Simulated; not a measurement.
# The substitutional impurity Tl_Zn in ZnO (P6_3mc) at charge +1, part 2 of 2

How does the lattice of ZnO (P6_3mc) respond to Tl_Zn at charge +1, and which states lie at the filling edge? The model is a cell of 72 host atoms with 1 Zn taken out and 1 Tl put in.

Plane-wave PAW DFT, r2SCAN; relaxation and single points of a defect supercell at fixed charge in a uniform background.

So far: Starting point; Relaxation, r2SCAN.

### 3. Single point

Level of this step: plane-wave PAW DFT, r2SCAN; single point of a charged defect supercell on the structure relaxed with r2SCAN; PAW set soft_1.

Defect states can disperse in a cell of this size, so the energy is taken again at a 2×2×2 shifted mesh, on the relaxed structure. This run also reports how far each state near the gap is spread, and the spin density at the nuclei.

The sampling is now a 2×2×2 shifted mesh.

qp1_M2.point/input.yaml reads:

```yaml
crystal:
  checkpoint: "../qp1_M2.relax.run"
  host: checkpoint
total_charge: 1
basis:
  ecutwfc: 500
  xc_grid: 2
hamiltonian:
  xc: r2scan
  pseudopotentials: { kind: paw, paw: { folder: soft_1 } }
kpoints:
  mp_grid: { grid: [2, 2, 2], shift: [0.5, 0.5, 0.5] }
magnetization:
  spin_polarized: true
  initial_magnetization: 2
  spin_locking: { lock_magnetization: hard }
scf:
  occupations: { method: fermi_dirac, width: 0.01 }
  max_iter: 60
output:
  forces: true
  eigenvalues: true
  charged_corrections:
    epsilon: [5.3, 5.3, 5.34]
    static_epsilon: [10.07, 10.07, 10.93]
    defect_position: [0.444444, 0.555556, 0.500209]
  eigenstates: { localisation: true }
  populations: true
  efg: {}
checkpoint:
  read: "../qp1_M2.relax.run"
  write: "../qp1_M2.point.run"
  compress: false
  write_wavefunctions: false
  write_every: 100000
```

Command:

```sh
$ dft run input.yaml --threads 4 --pin off --max-ram 15073MiB --backend cpu --events-out ev --progress --plain --runs-dir out
```

Numbers of over 12 decimals in the logs are rounded to 6 here.

The program printed:

```text
[...]
crystal.checkpoint: the structure is that of <dir>, a `relax` run, at its step 6: its result, under r2scan at a charge of 1 e; 72 atoms read, 0 with a starting moment; crystal.structure_sha256 for this input is
Tl: output.efg is read without spin–orbit coupling, which moves field gradients at and beside such atoms by some per cent and up to a factor of two; PAW files take it under magnetization.noncollinear and magnetization.spin_orbit
[...]
Crystal: 72 atoms, lattice volume = 850.248 Å³
Basis set: ecut = 500 eV, 21561 PW (Γ), exchange–correlation on 144×144×160 points (8 copies of the dense FFT grid, shifted against one another)
Bands: 397, of which v1, the nominal top of the filled ones, is band 324 counted from 1 (323 counted from 0)
Symmetry: 1 space group operations
[...]
k-points: 4 of 8 (time reversal used)
[...]
Stability of the state it starts from, as read at its close in the collinear treatment: not read, because the mixer in use, unlike msr1, does not test its closes by its own steps (another_mixer); its run was given moments
Starting moments: Σ|m| = 2 μB on 72 of 72 sites; this step starts from the density that it was given
[...]
SCF iter   1: F=—  HF=-148356.308295 eV  |F-HF|=—  |Δ(HF+E_count)|=         —  Δρ=1.87e-3 (↑7.61e-4 ↓1.87e-3)  dr2=1.76e-2  dr2_τ=2.76e-4  dr2_m=8.95e-3  M=2.000 μB ∫|m|=2.235 μB  β_m=1.20  ethr=2.58e-6  ⟨swp⟩=4.5  Hψ=21233  notcnv=0
[...]
spin=Collinear: Kerker preconditioning applied to the charge; magnetization (m = ρ↑ − ρ↓) channel mixes plain (no charge-response kernel on spin).
SCF iter   2: F=—  HF=-148356.312339 eV  |F-HF|=—  |Δ(HF+E_count)|=   4.04e-3  Δρ=7.40e-4 (↑6.87e-4 ↓7.40e-4)  dr2=1.03e-2  dr2_τ=5.58e-5  dr2_m=7.09e-5  M=2.000 μB ∫|m|=2.224 μB  β_m=1.20  ethr=2.58e-6  ⟨swp⟩=2.0  Hψ=6352  notcnv=0  κ⁻¹=1.0e0(r=1)
[...]
SCF iter  11: F=-148356.316712 eV  HF=-148356.316712 eV  |F-HF|=3.87e-9  |Δ(HF+E_count)|=   1.13e-7  Δρ=1.11e-6 (↑1.03e-6 ↓1.11e-6)  dr2=2.79e-8  dr2_τ=2.44e-10  dr2_m=4.23e-10  M=2.000 μB ∫|m|=2.231 μB  ethr=1.54e-11  ⟨swp⟩=3.0  Hψ=8106  notcnv=0
SCF 1 converged in 11 iterations: F = -148356.316712 eV  dr2 = 2.79e-8
[...]
this state was not tested for a lower state beside it, because the mixer in use, unlike msr1, does not test its closes by its own steps (another_mixer; see scf.mixing.algorithm and scf.lower_state_search)
SCF converged after 11 iterations
Magnetization: 2.0000 μB (325.0000 up, 323.0000 down)
Absolute magnetization: 2.2213 μB (∫|ρ↑−ρ↓|, with the PAW one-centre terms)
[...]
Per-site moments (μB) at R_I (Å): [(0.00918811, 0.808905), (0.00929643, 0.809128), (0.025345, 0.810502), [... 69 left out ...]
Free energy (F): -148356.316712 eV
[...]
Internal energy: -148356.312319 eV  (E = F + TS)
E sigma→0 (E₀):  -148356.314515 eV
Entropy (-TS):   -0.004393 eV (-0.061 meV/atom)
Fermi energy:    7.686026 (↑ 8.982588, ↓ 6.959809) eV
[...]
--- Forces (eV/Å), atoms counted from 1 ---
  atom   1  Zn     0.01686558    -0.00275785     0.00966851
  atom   2  Zn    -0.00454147     0.00203339     0.00639425
  [... 3 atoms left out ...]
  atom   6  Zn    -0.00609926    -0.03174226     0.00141789
  [... 4 atoms left out ...]
  atom  11  O      0.10155012     0.06764769     0.02578494
  [... 2 atoms left out ...]
  atom  14  Zn    -0.03657306     0.01152089     0.00638626
  [... 15 atoms left out ...]
  atom  30  Zn     0.00902857    -0.02740043     0.00911766
  [... 4 atoms left out ...]
  atom  35  O     -0.10203270     0.05595687     0.02895491
  atom  36  O     -0.01662566     0.00152306     0.01054442
  [... 1 atom left out ...]
  atom  38  Tl     0.02182427    -0.00608304    -0.02546154
  [... 1 atom left out ...]
  atom  40  O     -0.00535114    -0.00117431    -0.09684048
  [... 2 atoms left out ...]
  atom  43  O     -0.00415936    -0.12735141     0.02313877
  [... 2 atoms left out ...]
  atom  46  Zn    -0.02446343     0.03171606     0.00992492
  [... 26 atoms left out ...]
  max |Σ_I F_I| component: 2.30e-2 eV/Å
--- PAW observables at the nuclei: V_zz in 10²¹ V/m², potentials from the cell's mean, atoms counted from 1 ---
  [... 10 lines on atoms farther from the defect left out ...]
  atom   6  Zn V_zz =    -1.387527   η = 0.2095   by run symmetry: allowed
            electrostatic potential = -3946.095799 V   contact ρ = 169866.145190 e/Å³   contact ρ_s (e/Å³): all electrons -0.048243, valence -0.035640
  [... 8 lines on atoms farther from the defect left out ...]
  atom  11  O  V_zz =    +0.628473   η = 0.4602   by run symmetry: allowed
[...]
atom  14  Zn V_zz =    -1.425512   η = 0.1901   by run symmetry: allowed
[...]
atom  30  Zn V_zz =    -1.378352   η = 0.1052   by run symmetry: allowed
[...]
atom  35  O  V_zz =    +0.528840   η = 0.8237   by run symmetry: allowed
[...]
atom  36  O  V_zz =    -1.235339   η = 0.3109   by run symmetry: allowed
[...]
atom  38  Tl V_zz =    +1.755150   η = 0.2512   by run symmetry: allowed
[...]
atom  40  O  V_zz =    +0.093671   η = 0.2605   by run symmetry: allowed
[...]
atom  43  O  V_zz =    +0.623394   η = 0.4676   by run symmetry: allowed
[...]
atom  46  Zn V_zz =    -1.421122   η = 0.1973   by run symmetry: allowed
[...]
F Makov-Payne    = n/a  (the rows are of the electrons' constant alone; dft place-levels tells what screens the charge)
[...]
--- Band table (eV; the first three rows and the last of 8) ---
[...]
[... further k-points left out ...]
--- Löwdin populations: 72 sites ---
  site symbol       q [e]    m [muB]
     0     Zn     10.5068     0.0058
     1     Zn     10.5074     0.0057
  [... 3 atoms left out ...]
     5     Zn     10.4999     0.0101
  [... 4 atoms left out ...]
    10      O      7.1171     0.1363
  [... 2 atoms left out ...]
    13     Zn     10.4998     0.0104
  [... 15 atoms left out ...]
    29     Zn     10.4998     0.0103
  [... 4 atoms left out ...]
    34      O      7.1177     0.1335
    35      O      7.2791     0.0345
  [... 1 atom left out ...]
    37     Tl     12.5610     0.2788
  [... 1 atom left out ...]
    39      O      7.1273     0.1487
  [... 2 atoms left out ...]
    42      O      7.1172     0.1361
  [... 2 atoms left out ...]
    45     Zn     10.4997     0.0104
  [... 26 atoms left out ...]
  spilling = 0.008813 (of n_electrons = 648.000000)
```

It took 6.3 min on 4 threads of Arm Neoverse V2, shared host; peak memory 8.3 GiB; 25 min of CPU time.

The column dr2 measures how far the density is from self-consistency, as an energy; F and HF (Harris–Foulkes) agree once it is small.

Under r2SCAN at a 2×2×2 shifted mesh the largest force component on this structure is 0.13 eV/Å, so it isn't at rest in these settings.

From eigenstates.tsv, first k-point; energies on the run's zero. The participation number counts the atoms that a state is spread over, of 72; bands count from 0.

```
spin  band  energy (eV)  occupation  participation  largest share on  share
down   318        6.688        1.00           58.7               O63   0.04
down   319        6.702        1.00           52.5               O12   0.04
down   320        6.716        1.00           59.4               O44   0.03
down   321        6.753        1.00           56.4               O51   0.04
down   322        6.864        1.00           61.6               O51   0.03
down   323        6.943        0.84           62.3               O27   0.03
down   324        8.947        0.00            9.7              Tl38   0.23
down   325        9.997        0.00           63.0              Tl38   0.04
down   326       10.634        0.00           59.7              Zn29   0.03
down   327       10.804        0.00           59.5              Zn34   0.03
down   328       11.215        0.00           56.5               O55   0.03
  up   319        6.647        1.00           52.3               O44   0.04
  up   320        6.660        1.00           56.8               O44   0.04
  up   321        6.682        1.00           58.0               O51   0.04
  up   322        6.808        1.00           60.4               O51   0.03
  up   323        6.882        1.00           62.4               O28   0.02
  up   324        8.412        1.00            7.9              Tl38   0.26
  up   325        9.918        0.00           67.6              Tl38   0.03
  up   326       10.592        0.00           59.7              Zn29   0.03
  up   327       10.750        0.00           58.7              Zn34   0.03
  up   328       11.160        0.00           56.9              Zn66   0.03
  up   329       11.520        0.00           58.2               O63   0.03
```

Valence electrons by atom (Löwdin), nearest atoms first, with the excess over far atoms of the same element, which can also hold differences between inequivalent host sites (the log counts sites from 0):

| atom | distance from the centre (Å) | electrons | excess |
| --- | --- | --- | --- |
| Tl38 | 0.06 | 12.561 | - |
| O35 | 2.23 | 7.118 | -0.183 |
| O11 | 2.24 | 7.117 | -0.183 |
| O43 | 2.24 | 7.117 | -0.183 |
| O40 | 2.36 | 7.127 | -0.173 |
| O36 | 3.24 | 7.279 | -0.021 |
| Zn6 | 3.27 | 10.500 | -0.009 |
| Zn14 | 3.27 | 10.500 | -0.009 |

The largest moments in the atoms' spheres: O40 0.14, O11 0.13, O43 0.13, O35 0.13, Tl38 0.09, O51 0.03 μB.

Isotropic hyperfine couplings from the contact spin densities (Fermi contact term with core polarisation, no dipolar part), the largest:

| atom | isotope | distance from the centre (Å) | contact spin density (e/Å³) | A (MHz) |
| --- | --- | --- | --- | --- |
| Tl38 | 205Tl | 0.06 | 160 | 31024.1 |
| O40 | 17O | 2.36 | 1.14 | -51.3 |
| O11 | 17O | 2.24 | 0.990 | -44.5 |
| O43 | 17O | 2.24 | 0.989 | -44.4 |
| O35 | 17O | 2.23 | 0.979 | -44.0 |
| O27 | 17O | 4.98 | 0.115 | -5.2 |
| O59 | 17O | 4.98 | 0.115 | -5.2 |
| O51 | 17O | 4.98 | 0.113 | -5.1 |
| O39 | 17O | 5.03 | 0.101 | -4.5 |
| O47 | 17O | 5.03 | 0.0997 | -4.5 |

From the caveats of place-levels on the r2SCAN run of this state at a 2×2×2 shifted mesh, each cut to its opening words:

- charge +1 (2 μB): it parts from the run at its places by a charge that spreads by about 3.5 Å along one vector (1.5 Å or more is wide), by its potential at epsilon [5.3, 5.3, [...]
- charge +1 (2 μB): its displacements don't fall off away from the defect: farther atoms stand 0.024 Å off the host's places
- charge +1 (2 μB): its moments are held at its close (magnetization.spin_locking), by a field of 0.726 eV a Bohr magneton, and its energy and levels are of the state that this [...]
- charge +1 (2 μB): flagged: stability check not made

### 4. What came out

```
charge                                                                 : +1
total moment                                                           : 2.00 μB, locked in the input
energy over the lowest state of this charge, uncorrected               : 1.67 eV
energy gained in the first finished relaxation of this state as set up : 3.11 eV, from the randomly displaced start
largest displacement from the ideal sites                              : 0.39 Å
neighbours of Tl38                                                     : O 2.26, O 2.26, O 2.26, O 2.30, Zn 3.26, Zn 3.26, Zn 3.26, Zn 3.27, Zn 3.27, Zn 3.27, Zn 3.27, Zn 3.28, Zn 3.28, O 3.30 Å
move of Tl38 off its site                                              : 0.06 Å
states at the filling edge                                             : filled in part
largest moment in an atom's sphere                                     : 0.14 μB on O40; 2 others come within a tenth of that
```

At charge +1 the cell relaxes by 3.11 eV from its start (a figure that depends in part on that start) in its first finished relaxation; after the last one (r2SCAN) atoms stand up to 0.39 Å from the ideal sites. place-levels (r2SCAN) holds charge +1 at 0 μB (lowest) and 2 μB (1.57 eV over the lowest), and puts (+1/0) at 1.37 eV above the valence top, with a gap of 1.23 eV. Another run of this charge, with another spin or start, lies 1.67 eV lower under r2SCAN at a 2×2×2 shifted mesh, so this is not the ground state. The energy fell by 3.112 eV from the randomly displaced start; against the sites as typed, O40 ends farthest off, by 0.39 Å, once the mean shift is taken out. Under r2SCAN at a 2×2×2 shifted mesh, some levels at the filling edge are filled in part, under a smearing of 0.01 eV. Under r2SCAN the spin or a carrier reads as spread out; as far as it is, those hyperfine couplings shrink as the cell grows and aren't those of a centre alone. Limits: r2SCAN makes the gap too small and tends to spread out bound carriers; spin–orbit coupling, which can matter with heavy atoms, is left out; force components of up to 0.13 eV/Å remain in a run at the final settings.

[Logs are printed without paths, hosts, clocks, repeated set-up lines and the standing remarks that a program may print on its own settings, such as how far it seeks lower states.]

[Hosts, paths, dates, database ids (printed as entryN), source tags and the programs' standing remarks are cut or masked in the printed files.]

[A defect's name tells the site on which it was built; relaxed atoms can leave that site.]

[For some hosts the program warned that the k-mesh of the response run may be too coarse for force constants and the static dielectric constant; such warnings are not shown here.]
